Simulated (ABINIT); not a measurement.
# How the form of the self-energy moves the gap of NaCoO2 (P6_3/mmc), part 2 of 2

Aim: compare treatments of exchange, screening and correlation for the gap of NaCoO2 (P6_3/mmc).

ABINIT 10.8.3; LDA and many-body steps on it, plane waves. Known limits of the many-body steps: not at the basis limit; no spin polarisation; d states lean on the start; coarse k mesh.

So far. Step 4 (G0W0, Godby-Needs plasmon pole): The gap on the mesh goes from 0.83 eV to 1.84 eV, a correction of +1.01 eV. Step 5 (G0W0, Hybertsen-Louie plasmon pole): Against G0W0 in ABINIT (3×3×1 mesh, 106 bands, screening to 114.3 eV, Godby-Needs plasmon pole), the gap moves by +1.380 eV.

## 6. G0W0, von der Linden-Horsch plasmon pole

Level of this step: G0W0 on LDA, plane waves, norm-conserving pseudopotentials (ABINIT).

The input, run.abi:

```
acell 3*1.0 Angstrom
rprim 
  2.877190663968 0.000000000007 0.000000000000
  -1.438595331990 2.491720206524 0.000000000000
  0.000000000000 0.000000000000 10.389859300000
ntypat 3
znucl 11 27 8
natom 8
typat 1 1 2 2 3 3 3 3
xred 
  0.666666666667 0.333333333333 0.250000000000
  0.333333333333 0.666666666667 0.750000000000
  -0.000000000000 -0.000000000000 0.500000000000
  -0.000000000000 -0.000000000000 0.000000000000
  0.333333333333 0.666666666667 0.404821040000
  0.666666666667 0.333333333333 0.595178960000
  0.666666666667 0.333333333333 0.904821040000
  0.333333333333 0.666666666667 0.095178960000
pp_dirpath "pseudos"
pseudos "Na.upf, Co.upf, O.upf"
ecut 42
ngkpt 3 3 1
nshiftk 1
shiftk 0 0 0
kptopt 1
chksymbreak 0
istwfk *1
occopt 1
irdwfk 1
optdriver 4
nband 106
gwcalctyp 0
ecutsigx 42
symsigma 1
nkptgw 2
kptgw 
  0.0000000000 0.0000000000 0.0000000000
  0.3333333333 0.0000000000 0.0000000000
bdgw 
  37 40
  37 40
ecuteps 4.2
irdscr 1
ppmodel 3
indata_prefix "in"
outdata_prefix "out"
tmpdata_prefix "tmp"
```

The run is started by

```console
$ OMP_NUM_THREADS=1 mpirun -n 4 abinit run.abi > log
```

Numbers of over 12 decimals in the logs are rounded to 6 here.

The log of the run:

```text
.Version 10.8.3 of ABINIT. v10.8.2 released Aug 2026.

 Symmetries : space group P6_3/m m c (#194); Bravais hP (primitive hexag.)
[... echo of the input left out ...]
== DATASET  1 ==================================================================
-   mpi_nproc: 4, omp_nthreads: 1 (-1 if OMP is not activated)

--- !DatasetInfo
iteration_state: {dtset: 1, }
dimensions: {natom: 8, nkpt: 3, mband: 106, nsppol: 1, nspinor: 1, nspden: 1, mpw: 6582, }
cutoff_energies: {ecut:  42.0, pawecutdg:  -1.0, }
[...]
Band     E0 <VxcDFT>   SigX SigC(E0)      Z dSigC/dE  Sig(E)    E-E0       E
[...]
39   7.285 -26.933 -20.826  -3.992   0.843  -0.186 -25.149   1.784   9.069
       40   7.677 -27.640 -21.766  -3.639   0.838  -0.193 -25.767   1.874   9.550

== END DATASET(S) ==============================================================
================================================================================

 -outvars: echo values of variables after computation  --------
           etotal      0.0000000000E+00
            nband         106
             nkpt           3
          spgroup         194
 [... the other variables as echoed above ...]

 Calculation completed.
```

Run time: 5.2 s. Hardware: 4 MPI ranks of Intel Xeon 6975P-C (Granite Rapids), shared host; peak memory 0.46 GiB; 20 s of CPU time.

Numbers from this step:

```yaml
g0w0_gap_on_the_points_computed: 2.033 eV
starting_gap_on_the_mesh: 0.8289 eV
k_of_the_valence_top: 0, 0, 0
k_of_the_conduction_bottom: 0.3333, 0, 0
least_direct_g0w0_gap_on_the_computed_points: 2.063 eV
```

Against G0W0 in ABINIT (3×3×1 mesh, 106 bands, screening to 114.3 eV, Godby-Needs plasmon pole), the gap moves by +0.197 eV.

## 7. One-shot Hartree-Fock

This step: one-shot Hartree-Fock on LDA, plane waves, norm-conserving pseudopotentials.

Changes to run.abi since step 6:

```diff
@@ -30,4 +30,4 @@
 optdriver 4
-nband 106
-gwcalctyp 0
+nband 42
+gwcalctyp 5
 ecutsigx 42
@@ -41,5 +41,4 @@
   37 40
-ecuteps 4.2
-irdscr 1
-ppmodel 3
+ixc_sigma 40
+fftgw 31
 indata_prefix "in"
```

The log of the run:

```text
.Version 10.8.3 of ABINIT. v10.8.2 released Aug 2026.

 Symmetries : space group P6_3/m m c (#194); Bravais hP (primitive hexag.)
[... echo of the input left out ...]
== DATASET  1 ==================================================================
-   mpi_nproc: 4, omp_nthreads: 1 (-1 if OMP is not activated)

--- !DatasetInfo
iteration_state: {dtset: 1, }
dimensions: {natom: 8, nkpt: 3, mband: 42, nsppol: 1, nspinor: 1, nspden: 1, mpw: 6582, }
cutoff_energies: {ecut:  42.0, pawecutdg:  -1.0, }
[...]
Band     E0 <VxcDFT>   SigX SigC(E0)      Z dSigC/dE  Sig(E)    E-E0       E
[...]
39   7.285 -26.933 -20.826   0.000   1.000   0.000 -20.826   6.107  13.392
       40   7.677 -27.640 -21.766   0.000   1.000   0.000 -21.766   5.874  13.551

== END DATASET(S) ==============================================================
================================================================================

 -outvars: echo values of variables after computation  --------
           etotal      0.0000000000E+00
            nband          42
             nkpt           3
          spgroup         194
 [... the other variables as echoed above ...]

 Calculation completed.
```

Run time: 4 s. Hardware: 4 MPI ranks; peak memory 0.36 GiB.

This step gave:

| Item | Value |
| --- | --- |
| quasiparticle gap on the points computed | 14.06 eV |
| starting gap on the mesh | 0.8289 eV |
| k of the valence top | 0, 0, 0 |
| k of the conduction bottom | 0.3333, 0, 0 |
| least direct quasiparticle gap on the computed points | 14.43 eV |

Against G0W0 in ABINIT (3×3×1 mesh, 106 bands, screening to 114.3 eV, Godby-Needs plasmon pole), the gap moves by +12.228 eV.

## 8. The runs together

Times are wall times on 4 MPI ranks of Intel Xeon 6975P-C (Granite Rapids), shared host, good to a factor of about two. A run's time includes the screening step that it read.

```tsv
run	mesh	bands	screening cutoff (eV)	DFT gap (eV)	gap on the mesh (eV)	direct (eV)	ε∞ used	time
G0W0, Godby-Needs plasmon pole	3×3×1	106	114.3	0.829	1.836	1.896	9.29	29 s
G0W0, Hybertsen-Louie plasmon pole	3×3×1	106	114.3	0.829	3.216	3.264	9.29	29 s
G0W0, von der Linden-Horsch plasmon pole	3×3×1	106	114.3	0.829	2.033	2.063	9.29	28 s
one-shot Hartree-Fock	3×3×1	-	-	0.829	14.064	14.430	-	4 s
```

## 9. Summary of results

```json
{
  "G0W0, Godby-Needs plasmon pole": "1.836 eV",
  "G0W0, Hybertsen-Louie plasmon pole": "3.216 eV",
  "G0W0, von der Linden-Horsch plasmon pole": "2.033 eV",
  "one-shot Hartree-Fock": "14.064 eV",
  "known limits": "not at the basis limit; no spin polarisation; d states lean on the start; coarse k mesh"
}
```

In words: G0W0, Hybertsen-Louie plasmon pole: +1.380 eV against G0W0, Godby-Needs plasmon pole. G0W0, von der Linden-Horsch plasmon pole: +0.197 eV against G0W0, Godby-Needs plasmon pole. One-shot Hartree-Fock: +12.228 eV against G0W0, Godby-Needs plasmon pole. Bare exchange alone opens the gap to 14.06 eV; against G0W0, correlation takes back 12.23 eV. Bands and cutoff are finite, so the gap is not at the basis limit. The miss can reach some tenths of an eV and take either sign; the mesh is an error of its own. In the G0W0 runs levels were corrected at 2 k points alone, so a gap called «on the mesh» is the least over those, and an edge elsewhere would be missed. A denser mesh or path gives a starting gap of 0.60 eV: the GW mesh misses a band edge, so its gaps are not the fundamental one. The 3×3×1 mesh is coarse for this cell, which bears on the long-range parts of exchange and screening. The runs have no spin polarisation. For a closed low-spin shell that is the natural state; where a d or f shell is open it is a constraint, and the gap is then not the crystal's own. With d states at the gap, one-shot GW leans hard on its start.

[Paths, hosts, dates, memory and timing lines, banners, echoed tables and standing remarks are left out of the program output.]

[Logs are printed without paths, hosts, clocks, repeated set-up lines and the standing remarks that a program may print on its own settings, such as how far it seeks lower states.]

[Runs of the session that timed out or met a known fault of the program may be left out.]

[Hosts, paths, dates, database ids (printed as entryN), source tags and the programs' standing remarks are cut or masked in the printed files.]

[G0W0 gaps are taken among the corrected bands and points alone; a level outside them can change the order at an edge.]

[Where the unnamed code stands beside ABINIT at settings called matched, ABINIT's density can come from a denser mesh and the files from another edition; pairs whose starting gaps differed by over 0.03 eV were left out, so agreement reads better than it is.]
